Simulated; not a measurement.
# Ta3N5 (Cmcm): how G0W0 depends on its starting point

One-shot GW is not self-consistent; how far does the start matter for Ta3N5 (Cmcm)?

Program: an electronic-structure code. Level of theory: G0W0 on several functionals, plane waves, PAW. Results are calculated unless marked as measured.

### Step 1. Starting point

Symmetry: Cmcm, No. 63, orthorhombic system. Conventional cell: a = 3.886 Å, b = 10.212 Å, c = 10.262 Å, α = 90.00°, β = 90.00°, γ = 90.00°. Ta has 6 N at 2.04 to 2.14 Å nearest. Nearest to Ta lie 6 N at 1.96 to 2.24 Å. Nearest to N lie 4 Ta at 2.06 to 2.22 Å. Nearest to N lie 3 Ta at 1.96 to 2.04 Å. N has 4 Ta at 2.03 to 2.24 Å nearest. Farther neighbours and most contacts between anions are not listed.

As a file:

```cif
data_structure
_symmetry_space_group_name_H-M 'P 1'
_symmetry_Int_Tables_number 1
_cell_length_a 5.4631
_cell_length_b 5.4631
_cell_length_c 10.2624
_cell_angle_alpha 90.000
_cell_angle_beta 90.000
_cell_angle_gamma 138.330
_cell_volume 203.63
loop_
_atom_site_label
_atom_site_type_symbol
_atom_site_fract_x
_atom_site_fract_y
_atom_site_fract_z
_atom_site_occupancy
Ta1 Ta 0.80290 0.19710 0.25000 1
Ta2 Ta 0.19710 0.80290 0.75000 1
Ta3 Ta 0.86545 0.13455 0.55906 1
Ta4 Ta 0.13455 0.86545 0.05906 1
Ta5 Ta 0.13455 0.86545 0.44094 1
Ta6 Ta 0.86545 0.13455 0.94094 1
N7 N 0.23678 0.76322 0.25000 1
N8 N 0.76322 0.23678 0.75000 1
N9 N 0.95299 0.04701 0.11949 1
N10 N 0.04701 0.95299 0.61949 1
N11 N 0.04701 0.95299 0.88051 1
N12 N 0.95299 0.04701 0.38051 1
N13 N 0.69138 0.30862 0.07378 1
N14 N 0.30862 0.69138 0.57378 1
N15 N 0.30862 0.69138 0.92622 1
N16 N 0.69138 0.30862 0.42622 1
```

The cell and positions come from the Crystallography Open Database and are kept as given unless a step says otherwise. Spin-orbit coupling is left out unless a step names it. The default PAW set here is soft_2. Its files were made with PBE.

### Step 2. G0W0 on PBE

Now the one-shot GW correction: screening in the RPA, then the self-energy of the levels asked for.

This step: G0W0 on PBE, plane waves, PAW.

File input.yaml:

```yaml
crystal:
  lattice:
    - [1.9431, -5.1059, 0.0]
    - [1.9431, 5.1059, 0.0]
    - [0.0, 0.0, 10.2624]
  atoms:
    - { symbol: Ta, position: [0.8029, 0.1971, 0.25] }
    - { symbol: Ta, position: [0.1971, 0.8029, 0.75] }
    - { symbol: Ta, position: [0.86545, 0.13455, 0.55906] }
    - { symbol: Ta, position: [0.13455, 0.86545, 0.05906] }
    - { symbol: Ta, position: [0.13455, 0.86545, 0.44094] }
    - { symbol: Ta, position: [0.86545, 0.13455, 0.94094] }
    - { symbol: "N", position: [0.23678, 0.76322, 0.25] }
    - { symbol: "N", position: [0.76322, 0.23678, 0.75] }
    - { symbol: "N", position: [0.95299, 0.04701, 0.11949] }
    - { symbol: "N", position: [0.04701, 0.95299, 0.61949] }
    - { symbol: "N", position: [0.04701, 0.95299, 0.88051] }
    - { symbol: "N", position: [0.95299, 0.04701, 0.38051] }
    - { symbol: "N", position: [0.69138, 0.30862, 0.07378] }
    - { symbol: "N", position: [0.30862, 0.69138, 0.57378] }
    - { symbol: "N", position: [0.30862, 0.69138, 0.92622] }
    - { symbol: "N", position: [0.69138, 0.30862, 0.42622] }
kpoints:
  mp_grid: { grid: [4, 4, 2] }
hamiltonian:
  xc: pbe
scf:
  occupations: { method: fixed }
gw:
  n_empty_bands: 849
  ecut_chi: 150.0
  qp_bands: [v4, c4]
  qp_kpoints: band_edges
  screening: { model: contour_deformation }
```

The run is started by

```bash
dft run input.yaml --threads 3 --pin off --max-ram 64512MiB --backend cuda --events-out ev --progress --plain --runs-dir out --devices 1 --max-vram 24GiB  # rebuilt from the run's record
```

Numbers of over 12 decimals in the logs are rounded to 6 here.

Output:

```text
GPUs: using 1 of 1 available (devices: 1).
Engine: dft, x86_64-unknown-linux-gnu
Pseudopotentials: kind: paw
Pseudopotential: Ta, paw, valence charge 13, recommended cutoff 420 eV (normal), Ta.paw
Pseudopotential: N, paw, valence charge 5, recommended cutoff 420 eV (normal), N.paw
Functional definition: PBE
  parameter kappa = 0.804
  parameter beta = 0.066725
  exchange = pbe_x(kappa = kappa, mu = beta*pi^2/3)
  correlation = pbe_c(beta = beta)
device memory: the entry about to start is reckoned to put 4.5 GiB on a device that reports 66.7 GiB free (of which the cap on the GPU budget leaves the run 24.0 GiB)
GPU FFT provider: cuFFT
GPU libraries: cuBLAS 13.8.2, cuFFT 12.4.0, cuSOLVER 12.3.4
Crystal: 16 atoms, lattice volume = 203.632 Å³
Basis set: ecut = 420 eV, 3985 PW (Γ)
Bands: 80, of which v1, the nominal top of the filled ones, is band 64 counted from 1 (63 counted from 0)
Symmetry: 8 space group operations
Space group: Cmcm (ITA 63), of the structure as read, at distance tolerance 5.9e-5 Å
k-points: 14 of 32
Non-local potential: Ta, projectors of the file, l = 0: 3, l = 1: 2, l = 2: 2, l = 3: 1
Non-local potential: N, projectors of the file, l = 0: 2, l = 1: 2, l = 2: 1
PAW form: soft (Blöchl's): semilocal exchange-correlation on the pseudo side does not see the compensation charge
PAW one-centre angular grid: Ta, 590 points (default); XC on 64 Gauss nodes
PAW one-centre angular grid: N, 110 points (default); XC on 64 Gauss nodes
Initial density: superposition of atomic densities (neutral atoms: chi_scale 0, normalization atom), corrected by the library's trained network
Initial wavefunctions: pseudopotential atomic-orbital guess
GPU buffer pool allocated for 115200 grid points (all kernels)
GPU transforms: local potential and band sums: pruned to the plane-wave sphere, on 40×40×72
Functional: x = pbe(κ = 0.804, μ = 0.219515), c = pbe(β = 0.066725)
SCF iter   1: F=—  HF=-63450.146018 eV  |F-HF|=—  |Δ(HF+E_count)|=         —  Δρ=7.61e-3  dr2=1.04e-1  ethr=1.77e-3  ⟨swp⟩=5.0  Hψ=3872  notcnv=0  defer=188
preconditioner: auto → Resta (q_TF=auto, 2.525 Å⁻¹)  ε∞=7.2  [insulator: Δε(μ)=1.334 eV  Ē_g=9.381 eV  n_scr=56 (ndim 8)  ℏωp=23.3 eV  f_vac=0.062  ε∞_Penn≈7.2]
SCF iter   2: F=—  HF=-63450.126925 eV  |F-HF|=—  |Δ(HF+E_count)|=   1.91e-2  Δρ=3.54e-3  dr2=1.17e-2  ethr=8.11e-5  ⟨swp⟩=2.0  Hψ=1788  notcnv=0  defer=196
SCF iter   3: F=—  HF=-63450.126979 eV  |F-HF|=—  |Δ(HF+E_count)|=   5.40e-5  Δρ=1.70e-3  dr2=3.42e-3  ethr=9.10e-6  ⟨swp⟩=2.1  Hψ=1405  notcnv=0  defer=196
SCF iter   4: F=—  HF=-63450.127246 eV  |F-HF|=—  |Δ(HF+E_count)|=   2.67e-4  Δρ=2.57e-4  dr2=1.20e-4  ethr=2.68e-6  ⟨swp⟩=2.0  Hψ=1514  notcnv=0  defer=196
SCF iter   5: F=—  HF=-63450.127282 eV  |F-HF|=—  |Δ(HF+E_count)|=   3.56e-5  Δρ=1.30e-4  dr2=4.90e-5  ethr=9.37e-8  ⟨swp⟩=2.0  Hψ=1545  notcnv=0  defer=169
SCF iter   6: F=—  HF=-63450.127287 eV  |F-HF|=—  |Δ(HF+E_count)|=   4.89e-6  Δρ=3.96e-5  dr2=6.10e-6  ethr=3.83e-8  ⟨swp⟩=2.0  Hψ=1412  notcnv=0  defer=135
SCF iter   7: F=—  HF=-63450.127289 eV  |F-HF|=—  |Δ(HF+E_count)|=   2.55e-6  Δρ=1.12e-5  dr2=4.29e-7  ethr=4.77e-9  ⟨swp⟩=2.0  Hψ=1412  notcnv=0  defer=135
SCF iter   8: F=-63450.127290 eV  HF=-63450.127290 eV  |F-HF|=3.65e-8  |Δ(HF+E_count)|=   4.78e-7  Δρ=2.83e-6  dr2=2.91e-8  ethr=7.81e-11  ⟨swp⟩=12.2  Hψ=4376  notcnv=0
SCF 1 converged in 8 iterations: F = -63450.127290 eV  dr2 = 2.91e-8
  greatest PAW one-centre occupation: 0.999 electrons in one spin orbital (limit 2), on the Ta atom at site 5 (counted from 0), in its partial waves of l = 0
device memory: the entry about to start is reckoned to put 5.5 GiB (of the 5.6 GiB reckoned in all, the device holds 0.1 GiB already) on a device that reports 65.3 GiB free (of which the cap on the GPU budget leaves the run 23.9 GiB)
NSCF: frozen V_eff on 14 k-points
the band table was solved once the SCF had ended and its energy, with any forces and stress, was formed, with the checks that follow a solve (4438 applications of the Hamiltonian). They found nothing against the state; the energy, forces and stress were not computed again (output.eigenvalues in the input reference)
device memory: the entry about to start is reckoned to put 7.9 GiB on a device that reports 65.3 GiB free (of which the cap on the GPU budget leaves the run 24.0 GiB)
NSCF: frozen V_eff on 14 k-points
G₀W₀ screening: q 1/14
[... further progress lines ...]
device memory: the entry about to start is reckoned to put 1.3 GiB on a device that reports 61.9 GiB free (of which the cap on the GPU budget leaves the run 24.0 GiB)
NSCF: frozen V_eff on 1 k-points
device memory: the entry about to start is reckoned to put 1.3 GiB on a device that reports 61.9 GiB free (of which the cap on the GPU budget leaves the run 24.0 GiB)
NSCF: frozen V_eff on 1 k-points
SCF converged after 8 iterations
Free energy (F): -63450.127290 eV
Harris-Foulkes:  -63450.127290 eV  (|F-HF|=3.65e-8)
Internal energy: -63450.127290 eV  (E = F + TS)
E sigma→0 (E₀):  -63450.127290 eV
Fermi energy:    11.948418 eV
--- Per-component energies (eV) ---
  E_band       = -990.903166
  E_kinetic    = 3498.437049
  E_local      = -7472.656846  (includes V_loc(G=0)·N_el)
  E_nonlocal   = 543.866272
  E_hartree    = 2648.565138
  E_xc         = -1911.651647
  E_vxc        = -1987.523114  (∫ρ·V_xc dr)
  E_paw        = -51653.250502  (= ΣΔE_a)
  E_vpaw       = -870.164069  (= ΣTr[D̂ρ^β])
  E_aug_tail   = 0.001783  (compensation charges beyond the density's cutoff)
  E_ewald      = -9103.438537
  E_smearing   = -0.000000  (= −TS)
  E_closure    = -0.000000  (closes the sum)
  Σ components = -63450.127290   (vs F -63450.127290, Δ=0.00e0)
--- Band table (eV; the first three rows and the last of 14) ---
  k-point 0: bands = [... 60 lower, 11.1429, 11.4518, 11.6803, 11.9484, 13.4463, 13.7568, 14.1455, 14.4577, ... 12 higher]
  k-point 1: bands = [... 60 lower, 11.2494, 11.2494, 11.4189, 11.4189, 13.6297, 13.6297, 14.5215, 14.5215, ... 12 higher]
  k-point 2: bands = [... 60 lower, 11.0654, 11.1988, 11.3537, 11.8586, 13.9685, 14.5524, 14.6950, 14.8948, ... 12 higher]
  k-point 13: bands = [... 60 lower, 10.7828, 10.7828, 11.3715, 11.3715, 13.5783, 13.5783, 14.7007, 14.7007, ... 12 higher]
--- G₀W₀: contour deformation, 7 samples at zero and on the imaginary axis and 1 off it, 32 q-points, 849 empty bands' worth ---
  eigenvalues of the whole cell's RPA ε∞ on this k-mesh (on a slab, of 1 + 4πα/V) = 10.2943, 10.2959, 12.7935; static W/v taken at q = 0 is 0.087964
  bands read: the sum over 913 bands ends inside a degenerate multiplet in 7 slots, whose members it reads at an even weight; the widest, k=1: bands 913 to 914 (counted from 1) at 1/2 each
  gw.qp_kpoints: band_edges: 13 of 14 stored k-points solved, in 1 pass; an edge of the gap read off the rows below is read off those points alone
    valence top: of the k-points left out ik 7 came nearest to being solved in a further pass, in band 64 (counted from 1, as in the quasiparticle table): it holds the edge there only if its correction is more favourable than any solved in that band by at least 0.850 eV; those differ by 0.076 eV
    conduction bottom: of the k-points left out ik 7 came nearest to being solved in a further pass, in band 66 (counted from 1, as in the quasiparticle table): it holds the edge there only if its correction is more favourable than any solved in that band by at least 1.096 eV; those differ by 0.093 eV
    ik  band        ε_KS         Σx   Σc(E_QP)       V_xc       Z   E_QP_lin       E_QP  E_QP is
     0    61     11.1429   -21.2686     2.8263   -18.1515  0.7427    10.8507    10.8522  root
     0    62     11.4518   -21.6288     2.8476   -18.5266  0.7428    11.1959    11.1971  root
     0    63     11.6803   -22.5229     2.8967   -19.4031  0.7500    11.4563    11.4571  root
     0    64     11.9484   -21.4148     2.4205   -18.7960  0.7492    11.7495    11.7501  root
     0    65     13.4463   -13.2793    -4.7252   -18.3331  0.7753    13.7766    13.7749  root
     0    66     13.7568   -13.7478    -4.6067   -18.6958  0.7712    14.1000    14.0981  root
     0    67     14.1455   -13.5302    -4.6803   -18.5527  0.7712    14.4898    14.4878  root
     0    68     14.4577   -13.1757    -5.2373   -18.7799  0.7630    14.8273    14.8245  root
     1    61     11.2494   -21.6215     2.8943   -18.4583  0.7420    10.9791    10.9805  root
     1    62     11.2494   -21.6215     2.8943   -18.4583  0.7420    10.9791    10.9805  root
     1    63     11.4189   -21.8530     2.8381   -18.7540  0.7483    11.1569    11.1580  root
     1    64     11.4189   -21.8530     2.8381   -18.7540  0.7483    11.1569    11.1580  root
     1    65     13.6297   -13.6984    -4.5890   -18.6229  0.7723    13.9670    13.9652  root
     1    66     13.6297   -13.6984    -4.5890   -18.6229  0.7723    13.9670    13.9652  root
     1    67     14.5215   -13.4094    -4.7738   -18.5409  0.7679    14.8816    14.8792  root
     1    68     14.5215   -13.4094    -4.7738   -18.5409  0.7679    14.8816    14.8792  root
     2    61     11.0654   -21.2768     2.8716   -18.1164  0.7416    10.7751    10.7767  root
     2    62     11.1988   -20.7627     2.4939   -18.0136  0.7442    10.9425    10.9436  root
     2    63     11.3537   -21.3364     2.7613   -18.3189  0.7440    11.0964    11.0975  root
     2    64     11.8586   -21.4816     2.5897   -18.6665  0.7474    11.6325    11.6333  root
     2    65     13.9685   -13.4375    -4.6167   -18.3896  0.7740    14.3057    14.3039  root
     2    66     14.5524   -13.6151    -4.7507   -18.7481  0.7626    14.9375    14.9347  root
     2    67     14.6950   -12.7842    -4.8375   -17.9578  0.7702    15.0332    15.0310  root
     2    68     14.8948   -13.8521    -5.0969   -19.3552  0.7568    15.3045    15.3009  root
[...]
13    61     10.7828   -21.3777     3.0464   -18.0012  0.7394    10.4505    10.4528  root
    13    62     10.7828   -21.3777     3.0464   -18.0012  0.7394    10.4505    10.4528  root
    13    63     11.3715   -21.5505     2.8189   -18.4767  0.7436    11.1155    11.1166  root
    13    64     11.3715   -21.5505     2.8189   -18.4767  0.7436    11.1155    11.1166  root
    13    65     13.5783   -13.5316    -4.5719   -18.4226  0.7722    13.8991    13.8974  root
    13    66     13.5783   -13.5316    -4.5719   -18.4226  0.7722    13.8991    13.8974  root
    13    67     14.7007   -13.2372    -4.6009   -18.2011  0.7667    15.0661    15.0637  root
    13    68     14.7007   -13.2372    -4.6009   -18.2011  0.7667    15.0661    15.0637  root
```

Wall time 75 s (1 × NVIDIA H100 80GB HBM3 (shared by 3 runs) with 3 threads of AMD EPYC 7R13 (Zen 3), shared host); peak memory 3.7 GiB; 2.2 min of CPU time.

In the SCF lines HF is the Harris–Foulkes energy and dr2 the Hartree energy of the density residual, in eV; the loop may stop once dr2 is under the threshold and the program's other checks hold. Hψ counts applications of the Hamiltonian.

Numbers from this step:

```
bands summed                                 : 913
RPA ε∞ on this mesh (eigenvalues)            : 10.29, 10.30, 12.79
plane waves in the screening matrix          : 853
q-points in the mesh                         : 32
G0W0 gap on the mesh                         : 1.763 eV
k of the valence top                         : 0, 0, 0
k of the conduction bottom                   : -0.5, -0.5, 0
starting gap on the mesh                     : 1.262 eV
Z at the valence top                         : 0.7492
Z at the conduction bottom                   : 0.7786
least direct G0W0 gap on the computed points : 1.992 eV
```

The gap on the mesh goes from 1.26 eV to 1.76 eV, a correction of +0.50 eV. Between the two edge states, bare exchange in place of the xc potential would open the gap by 7.62 eV, and correlation takes back 7.11 eV.

(Part 1 of 2 ends here.)

[Paths, hosts, dates, memory and timing lines, banners, echoed tables and standing remarks are left out of the program output.]

[Logs are printed without paths, hosts, clocks, repeated set-up lines and the standing remarks that a program may print on its own settings, such as how far it seeks lower states.]

[Runs of the session that timed out or met a known fault of the program may be left out.]

[Cells called generated may have been cut or substituted from an entry of the Crystallography Open Database or the Materials Project.]

[Hosts, paths, dates, database ids (printed as entryN), source tags and the programs' standing remarks are cut or masked in the printed files.]
